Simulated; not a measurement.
# The substitutional impurity Sb_Li in LiTaF6 (R-3) at charge +2

Aim: the structure, spin and electronic states of Sb_Li in LiTaF6 (R-3) with charge +2. The model is a cell of 64 host atoms with 1 Li taken out and 1 Sb put in.

Program: an electronic-structure code. Level of theory: plane-wave PAW DFT, LDA; relaxation and single points of a defect supercell at fixed charge in a uniform background. Results are calculated unless marked as measured.

Most raw output is cut from this account.

## (1) Starting point

The cell holds 64 atoms: 7 Li, 8 Ta, 48 F and 1 Sb. Cell: a = 10.633 Å, b = 10.633 Å, c = 10.633 Å, α = 56.4°, β = 56.4°, γ = 56.4°. It derives from LiTaF6 (space group R-3). Nearest the centre at fractional (0.250, 0.750, 0.750): Sb25 at 0.00 Å, F28 at 1.95 Å, F31 at 1.95 Å, F30 at 1.95 Å, F32 at 1.95 Å, F29 at 1.95 Å, F27 at 1.95 Å, F47 at 3.65 Å. The cell carries charge +2.

As a file:

```xyz
64
Lattice="5.0267 2.9022 8.9092 -5.0267 2.9022 8.9092 0.0000 -5.8043 8.9092" Properties=species:S:1:pos:R:3 pbc="T T T"
Li    0.0000    0.0000    6.6819
Ta    0.0000    0.0000    0.0000
F     0.9809   -1.2412    7.8146
F    -1.5653   -0.2289    7.8146
F     0.5844    1.4701    7.8146
F    -0.9809    1.2412    5.5492
F     1.5653    0.2289    5.5492
F    -0.5844   -1.4701    5.5492
Li    0.0000   -2.9022   11.1365
Ta    0.0000   -2.9022    4.4546
F     0.9809   -4.1433   12.2692
F    -1.5653   -3.1311   12.2692
F     0.5844   -1.4321   12.2692
F    -0.9809   -1.6610   10.0038
F     1.5653   -2.6733   10.0038
F    -0.5844   -4.3722   10.0038
Li   -2.5134    1.4511   11.1365
Ta   -2.5134    1.4511    4.4546
F    -1.5325    0.2099   12.2692
F    -4.0787    1.2222   12.2692
F    -1.9289    2.9211   12.2692
F    -3.4942    2.6923   10.0038
F    -0.9480    1.6800   10.0038
F    -3.0978   -0.0190   10.0038
Sb   -2.5134   -1.4511   15.5911
Ta   -2.5134   -1.4511    8.9092
F    -1.5325   -2.6923   16.7239
F    -4.0787   -1.6800   16.7239
F    -1.9289    0.0190   16.7239
F    -3.4942   -0.2099   14.4584
F    -0.9480   -1.2222   14.4584
F    -3.0978   -2.9211   14.4584
Li    2.5134    1.4511   11.1365
Ta    2.5134    1.4511    4.4546
F     3.4942    0.2099   12.2692
F     0.9480    1.2222   12.2692
F     3.0978    2.9211   12.2692
F     1.5325    2.6923   10.0038
F     4.0787    1.6800   10.0038
F     1.9289   -0.0190   10.0038
Li    2.5134   -1.4511   15.5911
Ta    2.5134   -1.4511    8.9092
F     3.4942   -2.6923   16.7239
F     0.9480   -1.6800   16.7239
F     3.0978    0.0190   16.7239
F     1.5325   -0.2099   14.4584
F     4.0787   -1.2222   14.4584
F     1.9289   -2.9211   14.4584
Li    0.0000    2.9022   15.5911
Ta    0.0000    2.9022    8.9092
F     0.9809    1.6610   16.7239
F    -1.5653    2.6733   16.7239
F     0.5844    4.3722   16.7239
F    -0.9809    4.1433   14.4584
F     1.5653    3.1311   14.4584
F    -0.5844    1.4321   14.4584
Li    0.0000    0.0000   20.0457
Ta    0.0000    0.0000   13.3638
F     0.9809   -1.2412   21.1785
F    -1.5653   -0.2289   21.1785
F     0.5844    1.4701   21.1785
F    -0.9809    1.2412   18.9130
F     1.5653    0.2289   18.9130
F    -0.5844   -1.4701   18.9130
```

Known beforehand: the electronic dielectric constant, 2.33, and the static one, (6.24, 6.24, 6.42), computed on the host (DFPT, LDA).

The cell's shortest repeat is 10.1 Å.

## (2) Geometry, LDA

The atoms start from small random displacements, which break the site symmetry. Forces are taken at one point at (¼, ¼, ¼). The cell holds 2 electrons fewer than the neutral one, with a uniform background that keeps it neutral on the whole.

qp2.relax/input.yaml

```yaml
crystal:
  lattice:
    - [2.51335179, 1.45108435, 4.45460915]
    - [-2.51335179, 1.45108435, 4.45460915]
    - [0.0, -2.90216864, 4.45460916]
  atoms:
    - { symbol: Li, position: [0.5, 0.5, 0.5] }
    - { symbol: Ta, position: [0.0, 0.0, 0.0] }
    - { symbol: F, position: [0.63733925, 0.24706806, 0.86987386] }
    - { symbol: F, position: [0.24706806, 0.86987386, 0.63733925] }
    - { symbol: F, position: [0.86987386, 0.63733925, 0.24706806] }
    - { symbol: F, position: [0.36266075, 0.75293194, 0.13012614] }
    - { symbol: F, position: [0.75293194, 0.13012614, 0.36266075] }
    - { symbol: F, position: [0.13012614, 0.36266075, 0.75293194] }
  supercell: [2, 2, 2]
  defects: [{ substitution: { at: 24, symbol: Sb } }]
total_charge: 2
basis:
  ecutwfc: 420
  xc_grid: 2
hamiltonian:
  xc: lda
kpoints:
  mp_grid: { grid: [1, 1, 1], shift: [0.25, 0.25, 0.25] }
scf:
  occupations: { method: fixed }
  max_iter: 60
output:
  forces: true
  charged_corrections: { epsilon: 2.33, static_epsilon: [6.24, 6.24, 6.42] }
relax:
  f_tol: 0.02
  max_steps: 80
  random_displacement: { seed: 6161 }
checkpoint:
  write: "../qp2.relax.run"
  compress: false
  write_wavefunctions: true
  write_every: 100000
```

The run is started by

```
> dft run input.yaml --threads 4 --pin off --max-ram 6594MiB --backend cpu --events-out ev --progress --plain --runs-dir out
```

Elapsed: 64 s, on 4 threads of Intel Xeon Platinum 8488C (Sapphire Rapids), shared host; peak memory 1.7 GiB; 3.9 min of CPU time.

Relaxation path:

```tsv
step	energy less that of the first step (eV)	largest force component (eV/Å)
1	0.0000	6.9375
2	-5.8530	1.2788
3	-6.6121	0.3894
4	-6.6687	0.1337
5	-6.6723	0.1685
6	-6.6843	0.0770
7	-6.6872	0.1066
8	-6.6900	0.0361
9	-6.6909	0.0363
10	-6.6913	0.0210
11	-6.6915	0.0224
12	-6.6916	0.0126
```

The atoms that moved most (Å, from the sites as typed, ahead of the random displacement, the mean shift of all atoms taken out):

```tsv
atom	dx	dy	dz	length
F32	-0.331	-0.256	-0.082	0.426
F31	0.385	-0.149	-0.074	0.419
F30	-0.059	0.398	-0.070	0.408
F55	0.001	-0.205	-0.106	0.231
F46	0.177	0.104	-0.106	0.231
F8	-0.173	0.102	-0.105	0.227
Ta18	-0.024	-0.197	-0.104	0.224
Ta58	0.182	0.080	-0.102	0.223
```

The largest force component ends at 0.0126 eV/Å, within the tolerance of 0.02 eV/Å. The energy fell by 6.69 eV, counted from the randomly displaced start.

Neighbours of Sb25 at the end:

```tsv
atom	distance (Å)
F27	2.128
F28	2.129
F29	2.129
F30	2.210
F31	2.212
F32	2.213
F6	3.428
F47	3.450
F56	3.455
```

## (3) Single point on the relaxed structure

This run also reports how far each state near the gap is spread.

qp2.point/input.yaml

```yaml
crystal:
  checkpoint: "../qp2.relax.run"
  host: checkpoint
total_charge: 2
basis:
  ecutwfc: 420
  xc_grid: 2
hamiltonian:
  xc: lda
kpoints:
  mp_grid: { grid: [1, 1, 1], shift: [0.25, 0.25, 0.25] }
scf:
  occupations: { method: fermi_dirac, width: 0.01 }
  max_iter: 60
output:
  forces: true
  eigenvalues: true
  charged_corrections:
    epsilon: 2.33
    static_epsilon: [6.24, 6.24, 6.42]
    defect_position: [0.25, 0.75, 0.75]
  eigenstates: { localisation: true }
  populations: true
  band_densities: [{ bands: [v1, v1] }, { bands: [c1, c1] }]
  write_density: true
  write_potential: true
  volumetric_format: npy
checkpoint:
  write: "../qp2.point.run"
  compress: false
  write_wavefunctions: false
  write_every: 100000
```

Wall time 11 s (4 threads); peak memory 1.6 GiB; 41 s of CPU time.

From eigenstates.tsv, first k-point; energies on the run's zero. The participation number counts the atoms that a state is spread over, of 64; bands count from 0.

```tsv
spin	band	energy (eV)	occupation	participation	largest share on	share
both	231	1.320	2.00	12.0	F48	0.12
both	232	1.350	2.00	13.8	F63	0.09
both	233	1.356	2.00	14.0	F51	0.10
both	234	1.384	2.00	16.4	F21	0.08
both	235	1.391	2.00	17.1	F7	0.08
both	236	2.659	2.00	6.8	Sb25	0.29
both	237	7.344	0.00	13.9	Ta2	0.14
both	238	7.427	0.00	13.9	Ta42	0.16
both	239	7.430	0.00	13.1	Ta2	0.17
both	240	7.535	0.00	7.8	Ta10	0.26
both	241	7.536	0.00	8.8	Ta58	0.25
```

Under LDA at one point at (¼, ¼, ¼), the highest filled state is spread over 7 of 64 atoms, and the lowest empty one, 4.69 eV above it, is spread over 14 of 64 atoms.

Valence electrons by atom (Löwdin), nearest atoms first, with the excess over far atoms of the same element, which can also hold differences between inequivalent host sites (the log counts sites from 0):

```tsv
atom	distance from the centre (Å)	electrons	excess
Sb25	0.16	13.219	-
F29	2.02	7.418	0.008
F28	2.03	7.418	0.008
F27	2.03	7.418	0.008
F30	2.29	7.413	0.004
F31	2.29	7.413	0.004
F32	2.30	7.414	0.004
F6	3.48	7.409	-0.001
```

Smooth density of the highest filled band in the ac plane at fractional y = 0.750, through the centre, with atoms of Li and Sb and F within 0.45 Å of it.

Ten even steps from '0' (-0.11 Å⁻³) to '9' (0.14 Å⁻³), each cell a mean:
```
444444444444444444444444444444
444444444444444444444444444565
664455444444444444444444444455
675567754444444444444444444444
444588677544444444444444444444
444588105754444444444444444444
444469601764444444444444444444
444457998975454444444444444444
444444578875454444444444444444
444444445555444444444444444444
444444444444444444444444444444
444444444444444444444444444444
444444444444444444444444444444
444444444444444444444444444444
444444444444444444444444444444
444444444444444444444444444444
444444444444444444444444444444
444444444444444444444444444444
444444444444444444444444444444
444444444444444444444444444444
444444444444444444444444444444
444444444444444444444444444444
444444444444444444444444444444
444444444444444444444444444444
```
Columns run along a (10.6 Å), rows up along c (10.6 Å). Atoms in or near the plane, at fractional coordinates: Li at (0.25, 0.25), Sb at (0.24, 0.74), F at (0.01, 0.90), Li at (0.75, 0.26), Li at (0.75, 0.75).

Smooth density of the lowest empty band in the ac plane at fractional y = 0.750, through the centre, with atoms of Li and Sb and F within 0.45 Å of it.

Ten steps, logarithmic in the rise over the least value, from '0' (0.000 Å⁻³) to '9' (0.053 Å⁻³), each cell a mean:
```
011110000000000000000000001000
111233321110112000000000000000
321256765321124411100000000001
210136898752113542220000000001
024543689975211331121000000000
135786788996310010011000000000
235789887787311000001000000001
334679985365255200001100001102
333457887521156410000110000002
222235666531024311110010000000
011112344432001101210000000000
000001122221000000111000000000
000000001100000000000000000000
000000000000000000000000000000
000000000000000000000000000000
000000000000000000000000000000
000000000000000000000000000000
000000000000000000000000011100
000000000000000000000000012220
000000111000000000000000001331
100000000000000000000000000012
310000000000000000000000000024
310000000000000000000000000012
110000000000000000000000000000
```
Columns run along a (10.6 Å), rows up along c (10.6 Å). Atoms in or near the plane, at fractional coordinates: Li at (0.25, 0.25), Sb at (0.24, 0.74), F at (0.01, 0.90), Li at (0.75, 0.26), Li at (0.75, 0.75).

Electrostatic potential energy in the ac plane at fractional y = 0.750, through the centre, with atoms of Li and Sb and F within 0.45 Å of it. With pseudopotentials it is smooth inside the atoms' cores, unlike the true potential.

Ten even steps from '0' (-23 eV) to '9' (11 eV), each cell a mean:
```
999999999999999999999999999999
589888999999999999999999999952
048776788999998558999999999960
137632246899999514888889999996
988620001589999976886336899999
998730000158999999997201589999
999861000026889999998620279999
999986200015634899999875578867
799998753246731499999999889963
899999987777886699999999999998
999999999888999999999999999999
999999999999999999999999999999
999999999999999999999999999999
999999999999999899999999999999
657999999999999558999999999999
724888789999999857888789999999
987886335899999999985236899999
999997200589999999996101589999
999998620378999999998521389999
999999876688757999999876688757
699999999899854899999999899831
699999999999998999999999999985
999999999999999999999999999999
999999999999999999999999999999
```
Columns run along a (10.6 Å; values clipped at the 3rd and 97th percentile), rows up along c (10.6 Å). Atoms in or near the plane, at fractional coordinates: Li at (0.25, 0.25), Sb at (0.24, 0.74), F at (0.01, 0.90), Li at (0.75, 0.26), Li at (0.75, 0.75).

## (4) One more run at this charge

The first relaxation is repeated from another random start, with a change in its input.

qp2.try0/input.yaml

```yaml
crystal:
  lattice:
    - [2.51335179, 1.45108435, 4.45460915]
    - [-2.51335179, 1.45108435, 4.45460915]
    - [0.0, -2.90216864, 4.45460916]
  atoms:
    - { symbol: Li, position: [0.5, 0.5, 0.5] }
    - { symbol: Ta, position: [0.0, 0.0, 0.0] }
    - { symbol: F, position: [0.63733925, 0.24706806, 0.86987386] }
    - { symbol: F, position: [0.24706806, 0.86987386, 0.63733925] }
    - { symbol: F, position: [0.86987386, 0.63733925, 0.24706806] }
    - { symbol: F, position: [0.36266075, 0.75293194, 0.13012614] }
    - { symbol: F, position: [0.75293194, 0.13012614, 0.36266075] }
    - { symbol: F, position: [0.13012614, 0.36266075, 0.75293194] }
  supercell: [2, 2, 2]
  defects: [{ substitution: { at: 24, symbol: Sb } }]
total_charge: 2
basis:
  ecutwfc: 420
  xc_grid: 2
hamiltonian:
  xc: lda
kpoints:
  mp_grid: { grid: [1, 1, 1], shift: [0.25, 0.25, 0.25] }
scf:
  occupations: { method: fixed }
  max_iter: 60
output:
  forces: true
  charged_corrections:
    epsilon: 2.33
    static_epsilon: [6.24, 6.24, 6.42]
    defect_position: [0.25, 0.75, 0.75]
relax:
  f_tol: 0.02
  max_steps: 40
  random_displacement: { seed: 6259 }
magnetization:
  spin_polarized: true
  initial_magnetization: 2
  spin_locking: { lock_magnetization: hard }
```

Elapsed: 1.9 min, on 4 threads; peak memory 2.6 GiB.

The change under test: higher spin. Keys that steer the run, such as step limits, occupations and the start, can differ too, as the input shows.

The steps of the relaxation:

```tsv
step	energy less that of the first step (eV)	largest force component (eV/Å)
1	0.0000	6.7279
2	-4.1136	1.3935
3	-4.7388	0.5044
4	-4.8667	0.1128
5	-4.8755	0.0190
6	-4.8755	0.0191
```

The atoms that moved most (Å, from the sites as typed, ahead of the random displacement, the mean shift of all atoms taken out):

```tsv
atom	dx	dy	dz	length
F36	0.011	0.191	-0.034	0.194
F40	-0.158	0.107	0.036	0.194
F39	-0.014	-0.191	0.034	0.194
F37	0.160	-0.105	-0.034	0.194
F38	0.170	0.082	0.036	0.193
F35	-0.171	-0.081	-0.031	0.192
Ta42	-0.052	0.150	0.099	0.187
Ta2	-0.103	-0.120	0.096	0.185
```

With the change (higher spin) the relaxation ends 4.221 eV above the first.

From the caveats of place-levels on the LDA run of this state at one point at (¼, ¼, ¼), each cut to its opening words:

- charge +2: how wide its charge is, is not read beside other atoms or cores, and a band state would take no correction
- charge +2: its alignment with the host at atomic sites is doubtful: the mean over the far sites moves by -0.6000 eV from their farther parts to their nearer, more than [...]
- charge +2: its displacements don't fall off away from the defect: farther atoms stand 0.043 Å off the host's places

The relaxation ends 76 meV an atom lower than the displaced start, with a largest force component of 0.019 eV/Å.

## (5) Results

| Quantity | Value |
| --- | --- |
| charge | +2 |
| total moment | none, the run has no spin polarisation |
| energy gained in the first finished relaxation of this state as set up | 6.69 eV, from the randomly displaced start |
| largest displacement from the ideal sites | 0.43 Å |
| neighbours of Sb25 | F 2.13, F 2.13, F 2.13, F 2.21, F 2.21, F 2.21 Å |
| correction by place-levels, image charge and alignment (LDA) | 1.92 eV |
| move of Sb25 off its site | 0.16 Å |
| highest filled state at the first k-point | spread over 7 of 64 atoms |
| lowest empty state at the first k-point | 4.69 eV above it, spread over 14 of 64 atoms |

What this shows: At charge +2 the cell relaxes by 6.69 eV from its start (a figure that depends in part on that start) in its first finished relaxation; after the last one (LDA) atoms stand up to 0.43 Å from the ideal sites; at the first k-point the highest filled state is spread over 7 of 64 atoms and the lowest empty one lies 4.69 eV above it. place-levels (LDA) holds charge +2 at 0 μB, and puts (+2/+1) at 5.34 eV (no change of the lowest state) above the valence top, with a gap of 6.55 eV. The energy fell by 6.692 eV from the randomly displaced start; against the sites as typed, F32 ends farthest off, by 0.43 Å, once the mean shift is taken out. With the change (higher spin) the relaxation ends 4.221 eV above the first. Limits: one k-point off the zone centre stands for the whole zone; LDA makes the gap too small and tends to spread out bound carriers; spin–orbit coupling, which can matter with heavy atoms, is left out.

[Logs are printed without paths, hosts, clocks, repeated set-up lines and the standing remarks that a program may print on its own settings, such as how far it seeks lower states.]

[Hosts, paths, dates, database ids (printed as entryN), source tags and the programs' standing remarks are cut or masked in the printed files.]

[A defect's name tells the site on which it was built; relaxed atoms can leave that site.]

[For some hosts the program warned that the k-mesh of the response run may be too coarse for force constants and the static dielectric constant; such warnings are not shown here.]
